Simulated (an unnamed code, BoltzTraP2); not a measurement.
**SrAlSiH: deformation potentials from strained cells**

Aim: how do the band edges of SrAlSiH move and split under small strains? The cell was relaxed beforehand at this level; its volume lies 7.4 % under that of the starting entry.

Main program and level: unnamed code; DFT LDA, scalar-relativistic, plane waves, PAW.

### 1. Set-up

The structure is trigonal, space group P3m1 (No. 156). Conventional cell: a = 4.173 Å, b = 4.173 Å, c = 4.724 Å, α = 90.00°, β = 90.00°, γ = 120.00°. Sr has 3 H at 2.44 Å and 3 Si at 3.22 Å and 3 Al at 3.24 Å nearest. Nearest to Al lie 1 H at 1.76 Å and 3 Si at 2.45 Å. Si has 3 Al at 2.45 Å and 3 Sr at 3.22 Å and 3 H at 3.25 Å nearest. Nearest to H lie 1 Al at 1.76 Å and 3 Sr at 2.44 Å. Farther neighbours are not listed.

### 2. Tighter thresholds

The runs that follow take small differences, which need a base closer to rest than an ordinary relaxation gives.

File input.yaml:

```yaml
crystal:
  lattice:
    - [4.1730425413, -2.848e-07, 0.0]
    - [-2.086521024, 3.6139609943, 0.0]
    - [0.0, 0.0, 4.7242032406]
  atoms:
    - { symbol: Sr, position: [0.0, 0.0, 0.0066714145] }
    - { symbol: Al, position: [0.6666666667, 0.3333333333, 0.4663002814] }
    - { symbol: Si, position: [0.3333333333, 0.6666666667, 0.5552983907] }
    - { symbol: H, position: [0.6666666667, 0.3333333333, 0.0947299134] }
kpoints:
  mp_grid: { grid: [12, 12, 8] }
hamiltonian:
  xc: lda
scf:
  occupations: { method: fixed }
output:
  forces: true
  stress: true
  eigenvalues: true
relax:
  adjacent_minimum: "off"
  f_tol: 0.001
  max_steps: 60
  cell: { stress_tol: 0.01 }
```

Run with:

```
$ dft run input.yaml --threads 2 --pin off --max-ram 5120MiB --backend cpu --events-out ev --progress --plain --runs-dir out
```

Numbers of over 12 decimals in the logs are rounded to 6 here.

Output:

```text
Engine: dft, x86_64-unknown-linux-gnu
Pseudopotentials: kind: paw
Pseudopotential: Sr, paw, valence charge 10, recommended cutoff 420 eV (normal), Sr.paw
Pseudopotential: Al, paw, valence charge 3, recommended cutoff 420 eV (normal), Al.paw
Pseudopotential: Si, paw, valence charge 4, recommended cutoff 420 eV (normal), Si.paw
[...]
cell:  # Å, volume = 71.1938 Å³
    - [4.172900, -2.8479370294337895e-7, 1.1029423842126774e-19]
    - [-2.086450, 3.613837, 0]
    - [1.2486151123127196e-19, 0, 4.721020]
  atoms:
    - { symbol: Sr, position: [-3.2384437035856705e-17, -1.850371707623995e-17, 0.0067414] }
    - { symbol: Al, position: [0.666667, 0.333333, 0.466417] }
    - { symbol: Si, position: [0.333333, 0.666667, 0.555158] }
    - { symbol: H, position: [0.666667, 0.333333, 0.094683] }
[key lines of the parts left out:]
SCF converged after 6 iterations
Free energy (F): -4583.463564 eV
Fermi energy:    7.450112 eV
P = ⅓ Tr σ = -0.0004 GPa (-0.004 kbar)
```

Elapsed: 25 s, on 2 threads of Intel Xeon 6975P-C (Granite Rapids), shared host; peak memory 0.52 GiB.

Little changed from the start: no atom moved by 0.005 Å and no cell edge by 0.1 %.

This step gave:

| Property | Result |
| --- | --- |
| free energy | -4583.4636 eV |
| pressure | -4.49e-4 GPa |
| energy per atom | -1145.8659 eV |
| volume per atom | 17.80 Å³ |
| VBM k | 0, 0, -0.5 |
| CBM k | 0, -0.5, 0.125 |
| gap on the ground-state mesh | 0.4259 eV |
| direct gap on the ground-state mesh | 1.352 eV |

### 3. Curvature at the band edges

Central differences along 13 directions give the curvature at each extremum. Two step lengths are used, which the caption names.

File input.yaml:

```yaml
crystal:
  lattice:
    - [4.1728998136, -2.848e-07, 0.0]
    - [-2.0864496602, 3.6138373884, 0.0]
    - [0.0, 0.0, 4.7210204327]
  atoms:
    - { symbol: Sr, position: [0.0, 0.0, 0.0067414022] }
    - { symbol: Al, position: [0.6666666667, 0.3333333333, 0.4664169619] }
    - { symbol: Si, position: [0.3333333333, 0.6666666667, 0.5551582441] }
    - { symbol: H, position: [0.6666666667, 0.3333333333, 0.0946833918] }
kpoints:
  mp_grid: { grid: [12, 12, 8] }
hamiltonian:
  xc: lda
scf:
  occupations: { method: gaussian, width: 0.01 }
  n_extra_bands: 10
output:
  eigenvalues: true
  eigenstates:
    kpoints:
      - [0.0, 0.454173521, 0.188960025]
      - [0.005313101, 0.451516971, 0.188960025]
      - [0.0, 0.458774802, 0.188960025]
      - [0.0, 0.454173521, 0.194971015]
      - [0.00375693, 0.455548653, 0.188960025]
      - [0.00375693, 0.44904146, 0.188960025]
      - [0.00375693, 0.452295057, 0.193210436]
      - [0.00375693, 0.452295057, 0.184709613]
      [... 204 more points cut here ...]
checkpoint:
  read: start.run
  write: ck
  compress: false
  write_wavefunctions: false
  write_every: 100000
```

Output:

```text
[...]
Crystal: 4 atoms, lattice volume = 71.194 Å³
Basis set: ecut = 420 eV, 1389 PW (Γ)
Bands: 19, of which v1, the nominal top of the filled ones, is band 9 counted from 1 (8 counted from 0)
Symmetry: 6 space group operations
[...]
k-points: 131 of 1152 (time reversal used)
[...]
--- Band table (eV; the first three rows and the last of 131) ---
  k-point 0: bands = [... 5 lower, 3.0386, 5.9797, 6.4577, 6.4577, 8.7610, 10.2026, 10.2026, 11.7566, ... 6 higher]
  k-point 1: bands = [... 5 lower, 2.7467, 6.2208, 6.5139, 6.5139, 8.8899, 9.8401, 9.8401, 11.5474, ... 6 higher]
  k-point 2: bands = [... 5 lower, 2.1204, 6.6641, 6.6641, 6.7277, 9.2289, 9.3229, 9.3229, 10.7820, ... 6 higher]
  k-point 130: bands = [... 5 lower, 1.2113, 3.3492, 4.3136, 6.0559, 9.5048, 11.7002, 12.2855, 12.6683, ... 6 higher]
[key lines of the parts left out:]
SCF converged after 3 iterations
Free energy (F): -4583.463564 eV
Fermi energy:    7.662857 eV
```

The job ended after 8.6 s (2 threads; peak memory 0.52 GiB).

This step gave:

```
gap                             : 0.3615 eV
least direct gap at the extrema : 1.381 eV
```

Principal masses from central differences at 0.008 and 0.03 1/Å; none where several bands meet, where no mass tensor could be fitted or where the gap at the point is too small for a parabola. Band extrema:

```tsv
band	point	k1	k2	k3	valleys in the zone	degeneracy	E - E_VBM (eV)	direct gap there (eV)	m1 (m_e)	m2 (m_e)	m3 (m_e)	DOS mass of one valley (m_e)	conductivity mass (m_e)	non-parabolicity (1/eV)
conduction	(0,0.45,0.19)	0	0.4542	0.189	6	1	0.3615	1.381	0.122	0.376	0.606	0.303	0.24	-
conduction	K	0.3333	0.3333	0	2	1	0.7316	1.59	0.194	0.945	0.945	0.557	0.412	-
conduction	Γ	0	0	0	1	1	1.311	2.303	0.153	0.153	0.8	0.266	0.21	-
valence	A	0	0	-0.5	1	1	0	1.425	0.388	0.388	0.413	0.396	0.396	-
```

The refined gap is 0.361 eV, 64 meV under the value on the ground-state mesh, which misses an extremum.

### 4. Strained cell: uniform, +0.5 %

Uniform scaling of the cell gives the volume potentials and the stiffness against it.

The cell differs from the one that the last finished run ended in (a 4.173 → 4.194 Å, b 4.173 → 4.194 Å, c 4.721 → 4.745 Å).

File input.yaml:

```yaml
crystal:
  lattice:
    - [4.1937643127, -2.862e-07, 0.0]
    - [-2.0968819085, 3.6319065754, 0.0]
    - [0.0, 0.0, 4.7446255349]
  atoms:
    - { symbol: Sr, position: [0.0, 0.0, 0.0067414022] }
    - { symbol: Al, position: [0.6666666667, 0.3333333333, 0.4664169619] }
    - { symbol: Si, position: [0.3333333333, 0.6666666667, 0.5551582441] }
    - { symbol: H, position: [0.6666666667, 0.3333333333, 0.0946833918] }
kpoints:
  mp_grid: { grid: [9, 9, 6] }
hamiltonian:
  xc: lda
scf:
  occupations: { method: gaussian, width: 0.01 }
  n_extra_bands: 7
output:
  forces: true
  stress: true
  eigenvalues: true
  eigenstates:
    kpoints:
      - [-0.454173521, 0.454173521, -0.188960025]
      - [0.0, -0.454173521, -0.188960025]
      - [-0.454173521, 0.0, 0.188960025]
      - [0.333333333, 0.333333333, 0.0]
      - [0.0, 0.0, 0.5]
  write_potential: true
  volumetric_format: npy
relax:
  adjacent_minimum: "off"
  f_tol: 0.002
  max_steps: 30
```

Output:

```text
[...]
k-point 61: bands = [... 5 lower, 1.0860, 3.2317, 4.1901, 5.9214, 9.3279, 11.4942, 12.0727, 12.4747, ... 3 higher]
--- Relaxed structure (5 steps of the walk, 4 accepted, 0 SCFs on fresh bases) ---
  F+E_penalty+E_count = -4583.46001588 eV   max|allowed force component| = 2.982e-4 eV/Å
  atoms:
[...]
- { symbol: Al, position: [0.666667, 0.333333, 0.466058] }
    - { symbol: Si, position: [0.333333, 0.666667, 0.554795] }
    - { symbol: H, position: [0.666667, 0.333333, 0.095949] }
[key lines of the parts left out:]
SCF converged after 4 iterations
Free energy (F): -4583.460016 eV
Fermi energy:    7.480456 eV
P = ⅓ Tr σ = -0.9458 GPa (-9.458 kbar)
```

Wall time 9.8 s (2 threads); peak memory 0.46 GiB; 19 s of CPU time.

Step by step:

```tsv
step	energy less that of the first step (eV)	largest force component (eV/Å)
1	0.0000	0.0390
2	-0.0001	0.0266
3	0.0000	0.0325
4	-0.0002	0.0044
5	-0.0002	0.0003
```

Relaxation step 3 was tried and not accepted.

Forces are held to the 6 operations that the run works with; a distortion that breaks them can't arise in this run.

Final coordinates:

```
Sr Al Si H
1.0
     4.19376    0.00000    0.00000
    -2.09688    3.63191    0.00000
     0.00000    0.00000    4.74463
Sr Al Si H
1 1 1 1
Cartesian
  0.0000 0.0000 0.0294
  2.0969 1.2106 2.2113
  0.0000 2.4213 2.6323
  2.0969 1.2106 0.4552
```

From the run's Fermi level; bands 1 to 9 are filled. Levels at the listed points:

```tsv
k1	k2	k3	band 7 (eV)	band 8 (eV)	band 9 (eV)	band 10 (eV)	band 11 (eV)	band 12 (eV)
-0.4542	0.4542	-0.189	-3.619	-2.027	-1.174	0.1761	2.057	3.066
0	-0.4542	-0.189	-3.619	-2.027	-1.174	0.1761	2.057	3.066
-0.4542	0	0.189	-3.619	-2.027	-1.174	0.1761	2.057	3.066
0.3333	0.3333	0	-4.133	-2.792	-1.013	0.5802	2.511	3.332
0	0	0.5	-0.6969	-0.6969	-0.1864	1.251	1.251	1.792
```

The pressure is -0.95 GPa.

### 5. Strained cell: uniform, -0.5 %

The opposite sign, so that central differences cancel the even orders.

The cell differs from the one that the last finished run ended in (a 4.194 → 4.152 Å, b 4.194 → 4.152 Å, c 4.745 → 4.697 Å).

Changes to input.yaml since step 4:

```diff
@@ -2,5 +2,5 @@
   lattice:
-    - [4.1937643127, -2.862e-07, 0.0]
-    - [-2.0968819085, 3.6319065754, 0.0]
-    - [0.0, 0.0, 4.7446255349]
+    - [4.1520353145, -2.834e-07, 0.0]
+    - [-2.0760174119, 3.5957682015, 0.0]
+    - [0.0, 0.0, 4.6974153306]
   atoms:
```

Output:

```text
[...]
Crystal: 4 atoms, lattice volume = 70.131 Å³
Basis set: ecut = 420 eV, 1353 PW (Γ)
Bands: 16, of which v1, the nominal top of the filled ones, is band 9 counted from 1 (8 counted from 0)
Symmetry: 6 space group operations
[...]
k-points: 62 of 486 (time reversal used)
[...]
k-point 61: bands = [... 5 lower, 1.3388, 3.4701, 4.4403, 6.1936, 9.6852, 11.9103, 12.5014, 12.8651, ... 3 higher]
--- Relaxed structure (5 steps of the walk, 4 accepted, 0 SCFs on fresh bases) ---
  F+E_penalty+E_count = -4583.45994189 eV   max|allowed force component| = 7.967e-5 eV/Å
  atoms:
[...]
- { symbol: Al, position: [0.666667, 0.333333, 0.466823] }
    - { symbol: Si, position: [0.333333, 0.666667, 0.555401] }
    - { symbol: H, position: [0.666667, 0.333333, 0.093458] }
[key lines of the parts left out:]
SCF converged after 4 iterations
Free energy (F): -4583.459942 eV
Fermi energy:    7.794838 eV
P = ⅓ Tr σ = 1.0083 GPa (10.083 kbar)
```

It took 11 s on 2 threads; peak memory 0.46 GiB; 21 s of CPU time.

The steps of the relaxation:

```tsv
step	energy less that of the first step (eV)	largest force component (eV/Å)
1	0.0000	0.0397
2	-0.0001	0.0317
3	0.0001	0.0426
4	-0.0001	0.0026
5	-0.0002	0.0001
```

Relaxation step 3 was tried and not accepted.

The run keeps the 6 symmetry operations that it works with, so distortions that break them were not tested.

Final coordinates:

```cif
data_structure
_symmetry_space_group_name_H-M 'P 1'
_symmetry_Int_Tables_number 1
_cell_length_a 4.1520
_cell_length_b 4.1520
_cell_length_c 4.6974
_cell_angle_alpha 90.000
_cell_angle_beta 90.000
_cell_angle_gamma 120.000
_cell_volume 70.13
loop_
_atom_site_label
_atom_site_type_symbol
_atom_site_fract_x
_atom_site_fract_y
_atom_site_fract_z
_atom_site_occupancy
Sr1 Sr 0.00000 0.00000 0.00732 1
Al2 Al 0.66667 0.33333 0.46682 1
Si3 Si 0.33333 0.66667 0.55540 1
H4 H 0.66667 0.33333 0.09346 1
```

From the run's Fermi level; bands 1 to 9 are filled. Levels at the listed points:

```tsv
k1	k2	k3	band 7 (eV)	band 8 (eV)	band 9 (eV)	band 10 (eV)	band 11 (eV)	band 12 (eV)
-0.4542	0.4542	-0.189	-3.677	-2.075	-1.238	0.1748	2.083	3.082
0	-0.4542	-0.189	-3.677	-2.075	-1.238	0.1748	2.083	3.082
-0.4542	0	0.189	-3.677	-2.075	-1.238	0.1748	2.083	3.082
0.3333	0.3333	0	-4.24	-2.823	-1.076	0.5095	2.516	3.341
0	0	0.5	-0.7183	-0.7183	-0.1865	1.226	1.226	1.968
```

The pressure is 1.01 GPa.

First to last step the energy falls by 0.000 eV; the largest move, 0.006 Å, is that of H4.

### 6. Strained cell: along x, +0.5 %

A stretch along x gives the potentials and stresses for that axis.

The cell differs from the one that the last finished run ended in (a 4.152 → 4.194 Å, b 4.152 → 4.178 Å, c 4.697 → 4.721 Å).

Changes to input.yaml since step 5:

```diff
@@ -2,5 +2,5 @@
   lattice:
-    - [4.1520353145, -2.834e-07, 0.0]
-    - [-2.0760174119, 3.5957682015, 0.0]
-    - [0.0, 0.0, 4.6974153306]
+    - [4.1937643127, -2.848e-07, 0.0]
+    - [-2.0968819085, 3.6138373884, 0.0]
+    - [0.0, 0.0, 4.7210204327]
   atoms:
```

Output:

```text
[...]
--- Relaxed structure (5 steps of the walk, 4 accepted, 0 SCFs on fresh bases) ---
  F+E_penalty+E_count = -4583.46236453 eV   max|allowed force component| = 1.996e-3 eV/Å
  atoms:
    - { symbol: Sr, position: [0.00040925, 0.000818499, 0.00672391] }
    - { symbol: Al, position: [0.666654, 0.333308, 0.466633] }
    - { symbol: Si, position: [0.332955, 0.665910, 0.554849] }
    - { symbol: H, position: [0.666649, 0.333298, 0.094794] }
[key lines of the parts left out:]
SCF converged after 4 iterations
Free energy (F): -4583.462365 eV
Fermi energy:    7.576052 eV
P = ⅓ Tr σ = -0.3855 GPa (-3.855 kbar)
```

Run time: 23 s. Hardware: 2 threads; peak memory 0.54 GiB; 45 s of CPU time.

No atom moved by 0.005 Å in the relaxation.

From the run's Fermi level; bands 1 to 9 are filled. Levels at the listed points:

```tsv
k1	k2	k3	band 7 (eV)	band 8 (eV)	band 9 (eV)	band 10 (eV)	band 11 (eV)	band 12 (eV)
-0.4542	0.4542	-0.189	-3.625	-2.027	-1.184	0.1917	2.081	3.089
0	-0.4542	-0.189	-3.621	-2.068	-1.182	0.159	2.087	3.063
-0.4542	0	0.189	-3.625	-2.027	-1.184	0.1917	2.081	3.089
0.3333	0.3333	0	-4.162	-2.781	-1.017	0.5656	2.529	3.329
0	0	0.5	-0.7183	-0.6893	-0.1728	1.225	1.251	1.843
```

### 7. Strained cell: along x, -0.5 %

The same strain reversed: the difference of the two runs gives the linear term.

The cell differs from the one that the last finished run ended in (a 4.194 → 4.152 Å, b 4.178 → 4.168 Å, γ 120.1 → 119.9°).

Changes to input.yaml since step 6:

```diff
@@ -2,4 +2,4 @@
   lattice:
-    - [4.1937643127, -2.848e-07, 0.0]
-    - [-2.0968819085, 3.6138373884, 0.0]
+    - [4.1520353145, -2.848e-07, 0.0]
+    - [-2.0760174119, 3.6138373884, 0.0]
     - [0.0, 0.0, 4.7210204327]
```

Output:

```text
[...]
Crystal: 4 atoms, lattice volume = 70.838 Å³
Basis set: ecut = 420 eV, 1377 PW (Γ)
Bands: 16, of which v1, the nominal top of the filled ones, is band 9 counted from 1 (8 counted from 0)
Symmetry: 2 space group operations
[...]
k-points: 140 of 486 (time reversal used)
[...]
--- Relaxed structure (5 steps of the walk, 4 accepted, 0 SCFs on fresh bases) ---
  F+E_penalty+E_count = -4583.46232954 eV   max|allowed force component| = 3.687e-4 eV/Å
  atoms:
    - { symbol: Sr, position: [-0.000373969, -0.000747939, 0.00678223] }
    - { symbol: Al, position: [0.666675, 0.333350, 0.466251] }
    - { symbol: Si, position: [0.333739, 0.667479, 0.555333] }
    - { symbol: H, position: [0.666626, 0.333253, 0.094634] }
[key lines of the parts left out:]
SCF converged after 4 iterations
Free energy (F): -4583.462330 eV
Fermi energy:    7.682118 eV
P = ⅓ Tr σ = 0.3953 GPa (3.953 kbar)
```

The job ended after 20 s (2 threads; peak memory 0.54 GiB; 39 s of CPU time).

Hardly anything moved in the relaxation; the energy changed by under 0.2 meV an atom.

From the run's Fermi level; bands 1 to 9 are filled. Levels at the listed points:

```tsv
k1	k2	k3	band 7 (eV)	band 8 (eV)	band 9 (eV)	band 10 (eV)	band 11 (eV)	band 12 (eV)
-0.4542	0.4542	-0.189	-3.656	-2.061	-1.212	0.174	2.073	3.073
0	-0.4542	-0.189	-3.659	-2.018	-1.215	0.2062	2.068	3.099
-0.4542	0	0.189	-3.656	-2.061	-1.212	0.174	2.073	3.073
0.3333	0.3333	0	-4.196	-2.819	-1.057	0.5398	2.514	3.358
0	0	0.5	-0.7122	-0.6808	-0.1854	1.236	1.268	1.935
```

### 8. Strained cell: along z, +0.5 %

A stretch along z gives the potentials and stresses for that axis.

The cell differs from the one that the last finished run ended in (a 4.152 → 4.173 Å, c 4.721 → 4.745 Å; other edges change by under 0.2 %).

Changes to input.yaml since step 7:

```diff
@@ -2,5 +2,5 @@
   lattice:
-    - [4.1520353145, -2.848e-07, 0.0]
-    - [-2.0760174119, 3.6138373884, 0.0]
-    - [0.0, 0.0, 4.7210204327]
+    - [4.1728998136, -2.848e-07, 0.0]
+    - [-2.0864496602, 3.6138373884, 0.0]
+    - [0.0, 0.0, 4.7446255349]
   atoms:
```

Output:

```text
[...]
Crystal: 4 atoms, lattice volume = 71.550 Å³
Basis set: ecut = 420 eV, 1389 PW (Γ)
Bands: 16, of which v1, the nominal top of the filled ones, is band 9 counted from 1 (8 counted from 0)
Symmetry: 6 space group operations
[...]
k-points: 62 of 486 (time reversal used)
[...]
k-point 61: bands = [... 5 lower, 1.1663, 3.3189, 4.2663, 6.0130, 9.4372, 11.6384, 12.2507, 12.5613, ... 3 higher]
--- Relaxed structure (5 steps of the walk, 4 accepted, 0 SCFs on fresh bases) ---
  F+E_penalty+E_count = -4583.46287201 eV   max|allowed force component| = 1.524e-3 eV/Å
  atoms:
[...]
- { symbol: Al, position: [0.666667, 0.333333, 0.465719] }
    - { symbol: Si, position: [0.333333, 0.666667, 0.555281] }
    - { symbol: H, position: [0.666667, 0.333333, 0.095774] }
[key lines of the parts left out:]
SCF converged after 2 iterations
Free energy (F): -4583.462872 eV
Fermi energy:    7.580795 eV
P = ⅓ Tr σ = -0.1958 GPa (-1.958 kbar)
```

It took 9.7 s on 2 threads; peak memory 0.46 GiB.

(Continued in part 2 of 2.)

[Launcher and loader lines and one remark on files are left out of these logs.]

[Logs are printed without paths, hosts, clocks, repeated set-up lines and the standing remarks that a program may print on its own settings, such as how far it seeks lower states.]

[Hosts, paths, dates, database ids (printed as entryN), source tags and the programs' standing remarks are cut or masked in the printed files.]
